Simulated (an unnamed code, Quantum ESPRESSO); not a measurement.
# Cu2O (Cuprite): zone-centre phonons

Which modes does Cu2O (Cuprite) have at the zone centre?

Method: DFT LDA, scalar-relativistic, plane waves, GBRV ultrasoft pseudopotentials, in Quantum ESPRESSO 7.5.

Report form: the programs' logs are mostly left out.

The database entry behind the starting cell differs from later determinations by our own check (0.1 to 0.3 % short, probably kX units), so it need not match the best structure at ambient conditions.

In doubt: a PseudoDojo file used here is known to give poor structures and forces (step 10), which bears on pressures, cells, forces and phonons.

### Step 1. The structure

The structure is cubic, space group Pn-3m (No. 224). The conventional cell has a = 4.260 Å, b = 4.260 Å, c = 4.260 Å, α = 90.00°, β = 90.00°, γ = 90.00°. Cu has 2 O at 1.84 Å nearest. Nearest to O lie 4 Cu at 1.84 Å. Farther neighbours and most contacts between anions are not listed.

Structure file:

```
Cu O
1.0
     4.26000    0.00000    0.00000
     0.00000    4.26000    0.00000
     0.00000    0.00000    4.26000
Cu O
4 2
Direct
  0.25000 0.25000 0.25000
  0.25000 0.75000 0.75000
  0.75000 0.75000 0.25000
  0.75000 0.25000 0.75000
  0.00000 0.00000 0.00000
  0.50000 0.50000 0.50000
```

### Step 2. A probe with smearing

A cheap run with smearing and empty bands tells whether the crystal has a gap, which decides between fixed occupations and smearing later on.

File probe.in:

```
&control
   calculation = 'scf'
   prefix = 'x'
   outdir = './tmp'
   pseudo_dir = './pseudo'
   tprnfor = .true.
   tstress = .true.
   verbosity = 'high'
/
&system
   ibrav = 1
   celldm(1) = 8.05023329
   nat = 6
   ntyp = 2
   ecutwfc = 45.0
   ecutrho = 270.0
   occupations = 'smearing'
   smearing = 'gaussian'
   degauss = 0.01
/
&electrons
   conv_thr = 1.0d-07
   mixing_beta = 0.7
   electron_maxstep = 100
/
ATOMIC_SPECIES
 Cu     63.5460  Cu.upf
 O      15.9990  O.upf
ATOMIC_POSITIONS crystal
 Cu     0.250000000   0.250000000   0.250000000
 Cu     0.250000000   0.750000000   0.750000000
 Cu     0.750000000   0.750000000   0.250000000
 Cu     0.750000000   0.250000000   0.750000000
 O      0.000000000   0.000000000   0.000000000
 O      0.500000000   0.500000000   0.500000000
K_POINTS automatic
 4 4 4 0 0 0
```

Command:

```console
> OMP_NUM_THREADS=1 mpirun -n 8 pw.x -nk 8 -in probe.in > probe.out
```

Hardware: 8 MPI ranks of Arm Neoverse V1, shared host.

Numbers from this step:

- volume per atom: 12.88 Å³
- pressure: -7.396 GPa
- gap on the k-mesh: 0.5735 eV

A gap of 0.57 eV opens on this mesh, so the crystal is taken as an insulator; the start stands at -7.4 GPa.

### Step 3. Relaxing the cell and atoms

The relaxation runs at a cutoff a fifth above that of the response, since stress converges more slowly with the basis than frequencies do. Forces and stress are brought to rest with tight thresholds.

File relax.in:

```
&control
   calculation = 'vc-relax'
   prefix = 'x'
   outdir = './tmp'
   pseudo_dir = './pseudo'
   tprnfor = .true.
   tstress = .true.
   forc_conv_thr = 2.0d-05
   etot_conv_thr = 1.0d-07
   nstep = 40
/
&system
   ibrav = 1
   celldm(1) = 8.05023329
   nat = 6
   ntyp = 2
   ecutwfc = 54
   ecutrho = 324.0
   occupations = 'fixed'
   nbnd = 46
/
&electrons
   conv_thr = 1.0d-11
   mixing_beta = 0.7
   electron_maxstep = 100
/
&ions
/
&cell
   press_conv_thr = 0.2
/
ATOMIC_SPECIES
 Cu     63.5460  Cu.upf
 O      15.9990  O.upf
ATOMIC_POSITIONS crystal
 Cu     0.250000000   0.250000000   0.250000000
 Cu     0.250000000   0.750000000   0.750000000
 Cu     0.750000000   0.750000000   0.250000000
 Cu     0.750000000   0.250000000   0.750000000
 O      0.000000000   0.000000000   0.000000000
 O      0.500000000   0.500000000   0.500000000
K_POINTS automatic
 6 6 6 0 0 0
```

Command:

```console
> OMP_NUM_THREADS=1 mpirun -n 8 pw.x -nk 8 -in relax.in > relax.out
```

The run stopped without converging: the BFGS search stopped short of its thresholds.

Forces and stress had fallen to the noise beside the minimum, so the last cell was taken on.

Over 7 steps the volume went from 12.88 to 12.14 Å³ an atom and the energy fell by 19.6 meV an atom.

### Step 4. Ground state

Perturbation theory inherits every error of the wavefunctions, so the threshold is set near the limit of the arithmetic. With a gap, occupations are fixed, which also allows the response to an electric field.

File scf.in:

```
&control
   calculation = 'scf'
   prefix = 'x'
   outdir = './tmp'
   pseudo_dir = './pseudo'
   tprnfor = .true.
   tstress = .true.
/
&system
   ibrav = 1
   celldm(1) = 7.89115333
   nat = 6
   ntyp = 2
   ecutwfc = 45.0
   ecutrho = 270.0
   occupations = 'fixed'
   nbnd = 46
/
&electrons
   conv_thr = 1.0d-12
   mixing_beta = 0.7
   electron_maxstep = 100
/
ATOMIC_SPECIES
 Cu     63.5460  Cu.upf
 O      15.9990  O.upf
ATOMIC_POSITIONS crystal
 Cu     0.250000000   0.250000000   0.250000000
 Cu     0.250000000   0.750000000   0.750000000
 Cu     0.750000000   0.750000000   0.250000000
 Cu     0.750000000   0.250000000   0.750000000
 O      0.000000000   0.000000000   0.000000000
 O      0.500000000   0.500000000   0.500000000
K_POINTS automatic
 6 6 6 0 0 0
```

Command:

```console
> OMP_NUM_THREADS=1 mpirun -n 8 pw.x -nk 8 -in scf.in > scf.out
```

Read from the output:

```
volume per atom   : 12.14 Å³
pressure          : -0.395 GPa
gap on the k-mesh : 0.7282 eV
```

The cell stands at -0.40 GPa, so the frequencies below are those of a cell under stress.

### Step 5. Zone-centre response

At q = 0 one unit cell holds all displacements; symmetry groups them into irreducible representations that are solved one by one. The response to a field gives ε∞ and the Born charges, which polar modes need.

File ph.in:

```
phonons
&inputph
   prefix = 'x'
   outdir = './tmp'
   fildyn = 'g.dyn'
   tr2_ph = 1.0d-18
   epsil = .true.
/
0.000000000000 0.000000000000 0.000000000000
```

Command:

```console
> OMP_NUM_THREADS=1 mpirun -n 8 ph.x -nk 8 -in ph.in > ph.out
```

Read from the output:

```yaml
miss_of_the_charge_sum_rule: 0.4673 e
largest_acoustic_frequency_at_the_zone_centre_before_the_sum_rule: -9.88 cm⁻¹
highest_optical_zone_centre_mode_no_lo_to_term: 693.4 cm⁻¹
lowest_optical_zone_centre_mode: 62.71 cm⁻¹
mean_high_frequency_dielectric_constant: 11.64
largest_born_charge_in_size_third_of_the_trace: 1.847 e
```

Born charge (rows field, columns displacement), before the sum rule (e), principal values of the symmetric part by kind of site:

| atom | atoms with these values | low | middle | high | mean |
| --- | --- | --- | --- | --- | --- |
| Cu1 | 4 | 0.43 | 0.43 | 1.56 | 0.81 |
| O5 | 2 | -1.85 | -1.85 | -1.85 | -1.85 |

In full for Cu1:

```
0.81 0.38 0.38
0.38 0.81 0.38
0.38 0.38 0.81
```

High-frequency dielectric tensor:

```
11.64  0.00  0.00
 0.00 11.64  0.00
 0.00  0.00 11.64
```

The acoustic modes at Γ come out as far as 9.9 cm⁻¹ from zero, where they should vanish, a small numerical error; the Born charges miss their sum rule by 0.47 e, too much: mesh or cutoff is short for the field response.

### Step 6. Zone-centre analysis

A rigid shift of the crystal must cost nothing, but grids and finite bases break this; the acoustic sum rule is imposed before the matrix is diagonalised again. With Born charges the intensities follow, and the static dielectric tensor.

File dynmat.in:

```
&input
   fildyn = 'g.dyn'
   asr = 'simple'
   fileig = 'dynmat.eig'
   lperm = .true.
/
```

Command:

```console
> dynmat.x -in dynmat.in > dynmat.out
```

Read from the output:

* highest optical zone-centre mode (no LO-TO term): 693.5 cm⁻¹
* lowest optical zone-centre mode: 63.41 cm⁻¹
* mean static dielectric constant: 12.72

Unit eigenvectors of the mass-weighted matrix after the sum rule; no LO-TO term. Modes at Γ, with each element's share of the kinetic energy:

| mode | frequency (cm⁻¹) | symmetry | Cu % | O % |
| --- | --- | --- | --- | --- |
| 1 | 0.0 | acoustic | 89 | 11 |
| 2 | 0.0 | acoustic | 89 | 11 |
| 3 | 0.0 | acoustic | 89 | 11 |
| 4 | 63.4 | T2u | 100 | 0 |
| 5 | 63.4 | T2u | 100 | 0 |
| 6 | 63.4 | T2u | 100 | 0 |
| 7 | 85.1 | Eu | 100 | 0 |
| 8 | 85.1 | Eu | 100 | 0 |
| 9 | 151.3 | T1u | 87 | 13 |
| 10 | 151.3 | T1u | 87 | 13 |
| 11 | 151.3 | T1u | 87 | 13 |
| 12 | 381.8 | A2u | 100 | 0 |
| 13 | 566.3 | T2g | 0 | 100 |
| 14 | 566.3 | T2g | 0 | 100 |
| 15 | 566.3 | T2g | 0 | 100 |
| 16 | 693.5 | T1u | 24 | 76 |
| 17 | 693.5 | T1u | 24 | 76 |
| 18 | 693.5 | T1u | 24 | 76 |

Displacements in mode 5 (63.4 cm⁻¹), the largest set to 1:
```
Cu1 -0.69 -0.31  1.00
Cu2  0.69  0.18  0.51
Cu3 -0.82 -0.18 -1.00
Cu4  0.82  0.31 -0.51
O5   0.00  0.00  0.00
O6   0.00  0.00  0.00
```

Displacements in mode 13 (566.3 cm⁻¹), the largest set to 1:
```
Cu1  0.00  0.00  0.00
Cu2  0.00  0.00  0.00
Cu3  0.00  0.00  0.00
Cu4  0.00  0.00  0.00
O5   0.56  1.00  0.38
O6  -0.56 -1.00 -0.38
```

Degenerate modes summed, no LO-TO term. Infrared lines, with heights relative to the strongest:

| position (cm⁻¹) | lines merged | label | IR intensity, relative |
| --- | --- | --- | --- |
| 63 | 3 | T2u | 0.0 |
| 85 | 2 | Eu | 0.0 |
| 151 | 3 | T1u | 3.5 |
| 382 | 1 | A2u | 0.0 |
| 566 | 3 | T2g | 0.0 |
| 694 | 3 | T1u | 100 |

Static dielectric tensor (ions relaxed, fixed cell):

```
12.72  0.00  0.00
 0.00 12.72  0.00
 0.00  0.00 12.72
```

The rule also moves an optical mode by 0.7 cm⁻¹.

### Step 7. Sum rules set otherwise: a sum rule for molecules or wires on a crystal

This rule also removes rotations, which suits wires and not a crystal; it is tried to see the harm.

File dynmat.in:

```
&input
   fildyn = 'g.dyn'
   asr = 'one-dim'
   fileig = 'dynmat.eig'
   lperm = .true.
/
```

Command:

```console
> dynmat.x -in dynmat.in > dynmat.out
```

The run ended normally, but on settings that are not sound.

The fault: a sum rule for molecules or wires on a crystal; 1 optical mode is projected out to zero frequency, as if it were a rotation.

For a crystal the rule has to be 'simple' or 'crystal'.

Zone-centre frequencies as printed; negative means imaginary. Modes:

| mode | frequency (cm⁻¹) |
| --- | --- |
| 1 | 0 |
| 2 | 0 |
| 3 | 0 |
| 4 | 0 |
| 5 | 62.71 |
| 6 | 62.71 |
| 7 | 84.54 |
| 8 | 84.54 |
| 9 | 146 |
| 10 | 151 |
| 11 | 151 |
| 12 | 381.8 |
| 13 | 382.6 |
| 14 | 566 |
| 15 | 566 |
| 16 | 661.3 |
| 17 | 693.4 |
| 18 | 693.4 |

### Step 8. Sum rules set otherwise (asr crystal)

The rule can be imposed in more than one way; the choices should agree where the raw error is small.

File dynmat.in:

```
&input
   fildyn = 'g.dyn'
   asr = 'crystal'
   fileig = 'dynmat.eig'
   lperm = .true.
/
```

Command:

```console
> dynmat.x -in dynmat.in > dynmat.out
```

This step gave:

- highest optical zone-centre mode (no LO-TO term): 693.4 cm⁻¹
- lowest optical zone-centre mode: 62.71 cm⁻¹
- mean static dielectric constant: 12.73

Zone-centre frequencies as printed; negative means imaginary. Modes:

| mode | frequency (cm⁻¹) |
| --- | --- |
| 1 | 0 |
| 2 | 0 |
| 3 | 0 |
| 4 | 62.71 |
| 5 | 62.71 |
| 6 | 62.71 |
| 7 | 84.54 |
| 8 | 84.54 |
| 9 | 151 |
| 10 | 151 |
| 11 | 151 |
| 12 | 381.8 |
| 13 | 566 |
| 14 | 566 |
| 15 | 566 |
| 16 | 693.4 |
| 17 | 693.4 |
| 18 | 693.4 |

Against the first rule no mode moves by more than 0.8 cm⁻¹.

### Step 9. Modes along a direction of q (1 0 0)

A longitudinal polar mode sets up a macroscopic field that stiffens it; the term hangs on the direction from which q goes to zero.

File dynmat.in:

```
&input
   fildyn = 'g.dyn'
   asr = 'simple'
   fileig = 'dynmat.eig'
   q(1) = 1.0
   q(2) = 0.0
   q(3) = 0.0
/
```

Command:

```console
> dynmat.x -in dynmat.in > dynmat.out
```

Numbers from this step:

* highest mode moved by the LO-TO term: 711.9 cm⁻¹

Zone-centre frequencies as printed; negative means imaginary. Modes:

| mode | frequency (cm⁻¹) |
| --- | --- |
| 1 | 0 |
| 2 | 0 |
| 3 | 0 |
| 4 | 63.41 |
| 5 | 63.41 |
| 6 | 63.41 |
| 7 | 85.06 |
| 8 | 85.06 |
| 9 | 151.3 |
| 10 | 151.3 |
| 11 | 154.1 |
| 12 | 381.8 |
| 13 | 566.3 |
| 14 | 566.3 |
| 15 | 566.3 |
| 16 | 693.5 |
| 17 | 693.5 |
| 18 | 711.9 |

The field moves 2 modes; the highest of them now lies at 712 cm⁻¹, where the highest that moved away lay at 694.

### Step 10. The same in the unnamed code

The same cell goes through another code, with its own cutoff. The potentials differ. Its k mesh is centred on Γ.

This step: DFT LDA, scalar-relativistic, plane waves, PseudoDojo norm-conserving pseudopotentials (unnamed code).

File input.yaml:

```yaml
crystal:
  lattice:
    - [4.1758185102, 0.0, 0.0]
    - [0.0, 4.1758185102, 0.0]
    - [0.0, 0.0, 4.1758185102]
  atoms:
    - { symbol: Cu, position: [0.25, 0.25, 0.25] }
    - { symbol: Cu, position: [0.25, 0.75, 0.75] }
    - { symbol: Cu, position: [0.75, 0.75, 0.25] }
    - { symbol: Cu, position: [0.75, 0.25, 0.75] }
    - { symbol: O, position: [0.0, 0.0, 0.0] }
    - { symbol: O, position: [0.5, 0.5, 0.5] }
kpoints:
  mp_grid: { grid: [6, 6, 6] }
hamiltonian:
  xc: lda
  pseudopotentials: { kind: nc, accuracy: standard }
scf:
  occupations: { method: fixed }
output:
  eigenvalues: true
phonons:
  method: dfpt
  dielectric: true
  rigid_motions: translations
```

Command:

```console
> dft run input.yaml --threads 8 --pin off --max-ram 16384MiB --backend cpu --events-out ev --progress --plain --runs-dir out
```

Elapsed: 2.4 min, on 8 threads; peak memory 4.3 GiB; 18 min of CPU time.

Read from the output:

```
gap on the k-mesh                                : 0.6589 eV
sum-rule residual before enforcement             : 2.30e-4 eV/Å²
miss of the charge sum rule                      : 0.01015 e
estimated error of the dielectric tensor         : 0.1426
estimated error of the Born charges              : 0.06718 e
highest optical zone-centre mode (no LO-TO term) : 684.4 cm⁻¹
lowest optical zone-centre mode                  : 60.22 cm⁻¹
mean high-frequency dielectric constant          : 9.946
largest Born charge in size (third of the trace) : 1.684 e
mean static dielectric constant                  : 10.90
highest mode moved by the LO-TO term             : 704.2 cm⁻¹
```

Transverse modes. Lines of the infrared spectrum (strongest = 100):

| position (cm⁻¹) | label | IR intensity ((D/Å)²/amu), degenerate modes summed, relative |
| --- | --- | --- |
| 60 | T2u | 0.0 |
| 78 | Eu | 0.0 |
| 152 | T1u | 3.2 |
| 376 | A2u | 0.0 |
| 560 | T2g | 0.0 |
| 684 | T1u | 100 |

The log warns that the force constants on this k mesh are to be taken as unconverged.

### Step 11. The two compared: QE GBRV and the unnamed code, PseudoDojo

Numbers from this step:

* root-mean-square difference: 5.82 cm⁻¹
* largest difference: 9.1 cm⁻¹

The 12 of 15 modes that differ most. Frequencies side by side:

| q (reciprocal lattice) | mode | QE GBRV (cm⁻¹) | unnamed code, PseudoDojo (cm⁻¹) |
| --- | --- | --- | --- |
| 0 0 0 | 4 | 63.4 | 60.2 |
| 0 0 0 | 5 | 63.4 | 60.2 |
| 0 0 0 | 6 | 63.4 | 60.2 |
| 0 0 0 | 7 | 85.1 | 78.4 |
| 0 0 0 | 8 | 85.1 | 78.4 |
| 0 0 0 | 12 | 381.8 | 376.2 |
| 0 0 0 | 13 | 566.3 | 560.3 |
| 0 0 0 | 14 | 566.3 | 560.3 |
| 0 0 0 | 15 | 566.3 | 560.3 |
| 0 0 0 | 16 | 693.5 | 684.4 |
| 0 0 0 | 17 | 693.5 | 684.4 |
| 0 0 0 | 18 | 693.5 | 684.4 |

The two runs side by side. Further quantities:

| quantity | QE GBRV | unnamed code, PseudoDojo |
| --- | --- | --- |
| mean ε∞ | 11.64 | 9.946 |
| largest Born charge in size (e; the first before, the second after the charge sum rule) | 1.847 | 1.684 |
| summed IR intensity ((D/Å)²/amu) | 31.75 | 28.84 |

At the zone centre the largest difference (acoustic modes at Γ apart) is 1 % of the highest mode; ε∞ differs by 17 %.

### Step 12. A second program

The same cell goes through another code, with its own cutoff. It uses its own PAW datasets, so the potentials differ. Its k mesh is centred on Γ.

This step: DFT LDA, scalar-relativistic, plane waves, PAW (unnamed code).

input.yaml: that of step 10 with these lines changed.

```diff
@@ -16,3 +16,2 @@
   xc: lda
-  pseudopotentials: { kind: nc, accuracy: standard }
 scf:
```

It took 53 s on 8 threads; peak memory 1.4 GiB.

Read from the output:

| Item | Value |
| --- | --- |
| gap on the k-mesh | 0.6889 eV |
| sum-rule residual before enforcement | 1.28e-5 eV/Å² |
| miss of the charge sum rule | 0.002064 e |
| estimated error of the dielectric tensor | 0.1024 |
| estimated error of the Born charges | 0.05746 e |
| highest optical zone-centre mode (no LO-TO term) | 677.1 cm⁻¹ |
| lowest optical zone-centre mode | 64.05 cm⁻¹ |
| mean high-frequency dielectric constant | 9.831 |
| largest Born charge in size (third of the trace) | 1.679 e |
| mean static dielectric constant | 10.79 |
| highest mode moved by the LO-TO term | 697.2 cm⁻¹ |

Transverse modes. Infrared lines, with heights relative to the strongest:

| position (cm⁻¹) | label | IR intensity ((D/Å)²/amu), degenerate modes summed, relative |
| --- | --- | --- |
| 64 | T2u | 0.0 |
| 83 | Eu | 0.0 |
| 153 | T1u | 3.1 |
| 372 | A2u | 0.0 |
| 555 | T2g | 0.0 |
| 677 | T1u | 100 |

The log warns that the force constants on this k mesh are to be taken as unconverged.

### Step 13. The two compared: QE GBRV and the unnamed code, PAW

Worked out from the results:

```
root-mean-square difference : 9.27 cm⁻¹
largest difference          : 16.4 cm⁻¹
```

The 12 of 15 modes that differ most. Frequencies side by side:

| q (reciprocal lattice) | mode | QE GBRV (cm⁻¹) | unnamed code, PAW (cm⁻¹) |
| --- | --- | --- | --- |
| 0 0 0 | 7 | 85.1 | 82.7 |
| 0 0 0 | 8 | 85.1 | 82.7 |
| 0 0 0 | 9 | 151.3 | 152.6 |
| 0 0 0 | 10 | 151.3 | 152.6 |
| 0 0 0 | 11 | 151.3 | 152.6 |
| 0 0 0 | 12 | 381.8 | 372 |
| 0 0 0 | 13 | 566.3 | 555.2 |
| 0 0 0 | 14 | 566.3 | 555.2 |
| 0 0 0 | 15 | 566.3 | 555.2 |
| 0 0 0 | 16 | 693.5 | 677.1 |
| 0 0 0 | 17 | 693.5 | 677.1 |
| 0 0 0 | 18 | 693.5 | 677.1 |

The two runs side by side. Further quantities:

| quantity | QE GBRV | unnamed code, PAW |
| --- | --- | --- |
| mean ε∞ | 11.64 | 9.831 |
| largest Born charge in size (e; the first before, the second after the charge sum rule) | 1.847 | 1.679 |
| summed IR intensity ((D/Å)²/amu) | 31.75 | 28.64 |

At the zone centre the largest difference (acoustic modes at Γ apart) is 2 % of the highest mode; ε∞ differs by 18 %.

### Step 14. Outcome

| Item | Value |
| --- | --- |
| volume per atom | 12.1 Å³ |
| gap on the k-mesh | 0.728 eV |
| highest optical zone-centre mode (no LO-TO term) | 693.5 cm⁻¹ |
| lowest optical zone-centre mode | 63.4 cm⁻¹ |
| highest mode moved by the LO-TO term (probably not converged in the k mesh) | 711.9 cm⁻¹ |
| mean high-frequency dielectric constant (probably not converged in the k mesh) | 11.6 |
| largest Born charge in size (third of the trace) (probably not converged in the k mesh) | 1.85 e |
| mean static dielectric constant (probably not converged in the k mesh) | 12.7 |
| imaginary optical modes at the zone centre (no q mesh in this session) | none |
| largest difference from the unnamed code, PseudoDojo | 9.1 cm⁻¹ |

In words: At the LDA level the optical modes of Cu2O (Cuprite) at the zone centre (no LO-TO term) run from 63 to 694 cm⁻¹. The base run is for a cell under -0.40 GPa. Along the directions run, the highest mode that the macroscopic field moves lies at 712 cm⁻¹. Lattice motion raises the mean dielectric constant from 11.64 to 12.72. The Born charges miss their sum rule by 0.47 e, a sign that the k mesh or the cutoff is short for the field response. ε∞, the Born charges and what follows from them are probably not converged in the k mesh. Of the 15 optical modes, 6 are silent, 6 are infrared active alone and 3 are Raman active alone; inversion symmetry keeps the two sets apart. QE GBRV and the unnamed code, PseudoDojo differ by 5.8 cm⁻¹ in the root mean square and by 9.1 cm⁻¹ at most, 1.3 % of the highest mode compared (acoustic modes at Γ left out); the two use different potentials, and the cell was not relaxed for the second set. The mean ε∞ is 11.64 against 9.946: the first is summed on the ground state's k mesh, while the unnamed code refines the mesh of its field response, and the potentials differ. QE GBRV and the unnamed code, PAW differ by 9.3 cm⁻¹ in the root mean square and by 16.4 cm⁻¹ at most, 2.4 % of the highest mode compared (acoustic modes at Γ left out); the two use different potentials, and the cell was not relaxed for the second set. The mean ε∞ is 11.64 against 9.831: the first is summed on the ground state's k mesh, while the unnamed code refines the mesh of its field response, and the potentials differ. These are harmonic frequencies at zero temperature: anharmonic shifts and linewidths and thermal expansion are left out. The LDA runs differ in the fit of the correlation energy, Perdew-Zunger in some and Perdew-Wang in others. The unnamed code's log warns that force constants on this k mesh are to be taken as unconverged, an error that the frequencies of both programs share. The unnamed code marks its own field response as not converged.

[Host names and launcher messages were left out of these logs when they were recorded.]

[Logs are printed without paths, hosts, clocks, repeated set-up lines and the standing remarks that a program may print on its own settings, such as how far it seeks lower states.]

[Hosts, paths, dates, database ids (printed as entryN), source tags and the programs' standing remarks are cut or masked in the printed files.]
